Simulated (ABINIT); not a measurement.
**CuI (Marshite): G0W0 with ABINIT, start to end**

Aim: the G0W0 gap of CuI (Marshite) on PBE with spin-orbit coupling, step by step.

Program: ABINIT 10.8.3. Level of theory: PBE and many-body steps on it, plane waves. Results are calculated unless marked as measured.

Report form: the programs' logs are mostly left out.

The database entry behind the starting cell differs from later determinations by our own check (about 0.15 % long (mineral sample)), so it need not match the best structure at ambient conditions.

In doubt: a PseudoDojo file used here is known to give poor structures and forces, which bears on pressures, cells, forces and phonons.

## (1) The structure

Symmetry: F-43m, No. 216, cubic system. The conventional cell has a = 6.063 Å, b = 6.063 Å, c = 6.063 Å, α = 90.00°, β = 90.00°, γ = 90.00°. Nearest to Cu lie 4 I at 2.63 Å. I has 4 Cu at 2.63 Å nearest. Farther neighbours and most contacts between anions are not listed.

The cell and positions come from the Crystallography Open Database and are kept as given unless a step says otherwise.

## (2) Ground state

This step: ABINIT 10.8.3; DFT, PBE with spin-orbit coupling, plane waves, norm-conserving pseudopotentials.

The ground-state density comes first.

Input file run.abi:

```
acell 3*1.0 Angstrom
rprim 
  0.000000000000 3.031500000000 3.031500000000
  3.031500000000 -0.000000000000 3.031500000000
  3.031500000000 3.031500000000 0.000000000000
ntypat 2
znucl 29 53
natom 2
typat 1 2
xred 
  0.250000000000 0.250000000000 0.250000000000
  0.000000000000 0.000000000000 0.000000000000
pp_dirpath "pseudos"
pseudos "Cu.upf, I.upf"
ecut 42
nspinor 2
ngkpt 4 4 4
nshiftk 1
shiftk 0 0 0
kptopt 1
chksymbreak 0
nband 36
occopt 1
tolvrs 1e-10
nstep 60
prtwf 0
optforces 0
optstress 0
indata_prefix "in"
outdata_prefix "out"
tmpdata_prefix "tmp"
```

Started as:

```console
> OMP_NUM_THREADS=1 mpirun -n 8 abinit run.abi > log
```

The job ended after 30 s (8 MPI ranks of Arm Neoverse V2, shared host; peak memory 0.77 GiB).

Numbers from this step:

```yaml
total_energy: -5510.4687 eV
gap: 0.9388 eV
k_of_the_valence_top: 0, 0, 0
k_of_the_conduction_bottom: 0, 0, 0
least_direct_gap: 0.9388 eV
```

The gap is direct, at Γ.

## (3) Bands along the symmetry lines

Levels along a band path, at the cheap level, show where the edges lie and whether the meshes to come will hold them.

Input file run.abi:

```
acell 3*1.0 Angstrom
rprim 
  0.000000000000 3.031500000000 3.031500000000
  3.031500000000 -0.000000000000 3.031500000000
  3.031500000000 3.031500000000 0.000000000000
ntypat 2
znucl 29 53
natom 2
typat 1 2
xred 
  0.250000000000 0.250000000000 0.250000000000
  0.000000000000 0.000000000000 0.000000000000
pp_dirpath "pseudos"
pseudos "Cu.upf, I.upf"
ecut 42
nspinor 2
iscf -2
irdden 1
kptopt 0
nkpt 26
kpt 
  0.00000000 0.00000000 0.00000000
  -0.12500000 -0.12500000 0.00000000
  -0.25000000 -0.25000000 0.00000000
  -0.37500000 -0.37500000 0.00000000
  -0.50000000 -0.50000000 0.00000000
  -0.46875000 -0.46875000 0.06250000
  -0.43750000 -0.43750000 0.12500000
  -0.40625000 -0.40625000 0.18750000
  -0.37500000 -0.37500000 0.25000000
  -0.37500000 0.00000000 0.37500000
  -0.28125000 0.00000000 0.28125000
  -0.18750000 0.00000000 0.18750000
  -0.09375000 0.00000000 0.09375000
  0.00000000 0.00000000 0.00000000
  0.00000000 0.00000000 0.12500000
  0.00000000 0.00000000 0.25000000
  0.00000000 0.00000000 0.37500000
  -0.00000000 0.00000000 0.50000000
  -0.12500000 -0.06250000 0.43750000
  -0.25000000 -0.12500000 0.37500000
  -0.37500000 -0.18750000 0.31250000
  -0.50000000 -0.25000000 0.25000000
  -0.50000000 -0.31250000 0.18750000
  -0.50000000 -0.37500000 0.12500000
  -0.50000000 -0.43750000 0.06250000
  -0.50000000 -0.50000000 0.00000000
istwfk *1
nband 42
nbdbuf 6
tolwfr 1e-08
nstep 40
prtwf 0
prtvol 0
indata_prefix "in"
outdata_prefix "out"
tmpdata_prefix "tmp"
```

Elapsed: 41 s, on 8 MPI ranks; peak memory 0.72 GiB; 5.5 min of CPU time.

This step gave:

```
gap                        : 0.9388 eV
k of the valence top       : 0, 0, 0
k of the conduction bottom : 0, 0, 0
least direct gap           : 0.9388 eV
```

The gap is 0.939 eV, as in the run before at this level.

Electronic bands along the path, in eV, zero at the top of the highest filled band:

```
    point  band 23  band 24  band 25  band 26  band 27  band 28  band 29  band 30
        Γ     0.00     0.00     0.00     0.00     0.94     0.94     4.64     4.64
  halfway    -1.10    -1.10    -0.95    -0.95     3.02     3.02     3.21     3.21
        X    -1.68    -1.68    -1.55    -1.55     2.53     2.53     2.71     2.71
  halfway    -1.76    -1.60    -1.53    -1.49     2.68     2.69     3.15     3.25
        U    -1.75    -1.57    -1.41    -1.34     2.90     2.92     4.32     4.53
jump to K    -1.75    -1.57    -1.41    -1.34     2.90     2.92     4.32     4.53
  halfway    -1.24    -1.18    -0.56    -0.51     2.83     2.99     4.77     4.84
        Γ     0.00     0.00     0.00     0.00     0.94     0.94     4.64     4.64
  halfway    -0.62    -0.62    -0.45    -0.38     2.07     2.07     5.20     5.20
        L    -0.92    -0.92    -0.80    -0.80     1.96     1.96     5.22     5.22
  halfway    -1.47    -1.41    -1.17    -1.12     3.20     3.38     4.49     4.51
        W    -1.73    -1.71    -1.43    -1.34     4.04     4.47     4.47     4.54
  halfway    -1.72    -1.68    -1.50    -1.42     3.15     3.22     3.28     3.39
        X    -1.68    -1.68    -1.55    -1.55     2.53     2.53     2.71     2.71
```

## (4) Empty states on the mesh, 4×4×4 mesh, 198 bands

The sums over transitions need many empty states on a uniform mesh; this step solves for them.

Input file run.abi:

```
acell 3*1.0 Angstrom
rprim 
  0.000000000000 3.031500000000 3.031500000000
  3.031500000000 -0.000000000000 3.031500000000
  3.031500000000 3.031500000000 0.000000000000
ntypat 2
znucl 29 53
natom 2
typat 1 2
xred 
  0.250000000000 0.250000000000 0.250000000000
  0.000000000000 0.000000000000 0.000000000000
pp_dirpath "pseudos"
pseudos "Cu.upf, I.upf"
ecut 42
nspinor 2
ngkpt 4 4 4
nshiftk 1
shiftk 0 0 0
kptopt 1
chksymbreak 0
iscf -2
irdden 1
istwfk *1
nband 198
nbdbuf 18
tolwfr 1e-09
nstep 60
prtvol 0
indata_prefix "in"
outdata_prefix "out"
tmpdata_prefix "tmp"
```

It took 1.7 min on 8 MPI ranks; peak memory 0.99 GiB.

Numbers from this step:

* gap: 0.9388 eV
* k of the valence top: 0, 0, 0
* k of the conduction bottom: 0, 0, 0
* least direct gap: 0.9388 eV
* k points computed: 8
* lowest point of the top converged band, above the valence top: 64.3530 eV

On this mesh the gap is 0.939 eV.

## (5) Screening, 4×4×4 mesh, 180 bands, screening to 119.7 eV

The RPA dielectric matrix is built and inverted for each q.

This step: RPA screening on PBE with spin-orbit coupling, plane waves, norm-conserving pseudopotentials.

run.abi, as its differences from that of step 4:

```diff
@@ -21,10 +21,11 @@
 chksymbreak 0
-iscf -2
-irdden 1
 istwfk *1
-nband 198
-nbdbuf 18
-tolwfr 1e-09
-nstep 60
-prtvol 0
+occopt 1
+irdwfk 1
+optdriver 3
+nband 180
+ecuteps 4.4
+inclvkb 0
+awtr 1
+symchi 1
 indata_prefix "in"
```

It took 2.1 min on 8 MPI ranks; peak memory 4 GiB.

This step gave:

```
ε∞ with local fields, on this mesh, along the program's q direction : 10.34
the same without local fields                                       : 11.00
plasma frequency                                                    : 25.37 eV
plane waves in the screening matrix                                 : 169
```

Local fields lower ε∞ by 6 %.

## (6) Self-energy, 4×4×4 mesh, 180 bands, screening to 119.7 eV

The self-energy is evaluated for the states that the input lists, and the levels follow from it, in one-shot runs by the linearised quasiparticle equation.

This step: G0W0 on PBE with spin-orbit coupling, plane waves, norm-conserving pseudopotentials.

run.abi, as its differences from that of step 5:

```diff
@@ -24,8 +24,15 @@
 irdwfk 1
-optdriver 3
+optdriver 4
 nband 180
+gwcalctyp 0
+ecutsigx 42
+symsigma 0
+nkptgw 1
+kptgw 
+  0.0000000000 0.0000000000 0.0000000000
+bdgw 
+  23 30
 ecuteps 4.4
-inclvkb 0
-awtr 1
-symchi 1
+irdscr 1
+ppmodel 1
 indata_prefix "in"
```

The job ended after 50 s (8 MPI ranks; peak memory 2.6 GiB; 6.7 min of CPU time).

This step gave:

```yaml
g0w0_gap_on_the_points_computed: 1.515 eV
starting_gap_on_the_mesh: 0.9388 eV
k_of_the_valence_top: 0, 0, 0
k_of_the_conduction_bottom: 0, 0, 0
z_at_the_valence_top: 0.753
z_at_the_conduction_bottom: 0.811
least_direct_g0w0_gap_on_the_computed_points: 1.515 eV
```

The gap on the mesh goes from 0.94 eV to 1.51 eV, a correction of +0.58 eV.

Limits: finite bands, cutoff and mesh; screening head approximate; d shell near the gap, gap tends to lie low; coarse k mesh. v1 is the top filled band, c1 the lowest empty one. The levels before and after the correction (eV, zero at the valence-band top of each column):

```
           conduction bottom  valence top
Kohn-Sham               0.94         0.00
     G0W0               1.51         0.00
```

```
             level  energy (eV)
Kohn-Sham  Γ v4-v1        0.000
Kohn-Sham  Γ c1-c2        0.939
Kohn-Sham  Γ c3-c4        4.643
     G0W0  Γ v4-v1        0.000
     G0W0  Γ c1-c2        1.515
     G0W0  Γ c3-c4        5.216
```

## (7) Where the time went

Times are wall times on 8 MPI ranks of Arm Neoverse V2, shared host, good to a factor of about two.

```
                          step     time  share  memory (GiB)
                  ground state     30 s    8 %          0.77
bands along the symmetry lines     41 s   12 %          0.72
      empty states on the mesh  1.7 min   29 %          0.99
                     screening  2.1 min   37 %           4.0
                   self-energy     50 s   14 %           2.6
```

## (8) Results

```json
{
  "PBE gap": "0.94 eV, direct",
  "G0W0 gap on the mesh": "1.51 eV",
  "GW settings": "4×4×4 mesh, 180 bands, screening to 119.7 eV, Godby-Needs plasmon pole",
  "known limits": "not at the basis limit; screening head approximate; d shell near the gap, gap tends to lie low; coarse k mesh"
}
```

**Reading.** G0W0 moves the gap on the mesh from 0.94 eV to 1.51 eV (+0.58 eV), with Z of 0.75 and 0.81 at the edges. Local fields lower the RPA ε∞ on this mesh from 11.00 to 10.34. Only 1 of the mesh's irreducible points was corrected, so a valley elsewhere could overtake. Bands and cutoff are finite, so the gap is not at the basis limit. The miss can reach some tenths of an eV and take either sign; the mesh is an error of its own. In the G0W0 run levels were corrected at 1 k point alone, so a gap called «on the mesh» is the least over those, and an edge elsewhere would be missed. The 4×4×4 mesh is coarse for this cell, which bears on the long-range parts of exchange and screening. The long-wavelength limit of the screening leaves out the non-local commutator, which shifts ε∞. A d shell, filled or nearly so, lies near the gap. One-shot GW converges very slowly in bands there, not always from below, and on a semilocal start the gap tends to come out low; starts rich in exact exchange can overshoot instead.

[Paths, hosts, dates, memory and timing lines, banners, echoed tables and standing remarks are left out of the program output.]

[Logs are printed without paths, hosts, clocks, repeated set-up lines and the standing remarks that a program may print on its own settings, such as how far it seeks lower states.]

[Runs of the session that timed out or met a known fault of the program may be left out.]

[Hosts, paths, dates, database ids (printed as entryN), source tags and the programs' standing remarks are cut or masked in the printed files.]

[G0W0 gaps are taken among the corrected bands and points alone; a level outside them can change the order at an edge.]

[Where the unnamed code stands beside ABINIT at settings called matched, ABINIT's density can come from a denser mesh and the files from another edition; pairs whose starting gaps differed by over 0.03 eV were left out, so agreement reads better than it is.]
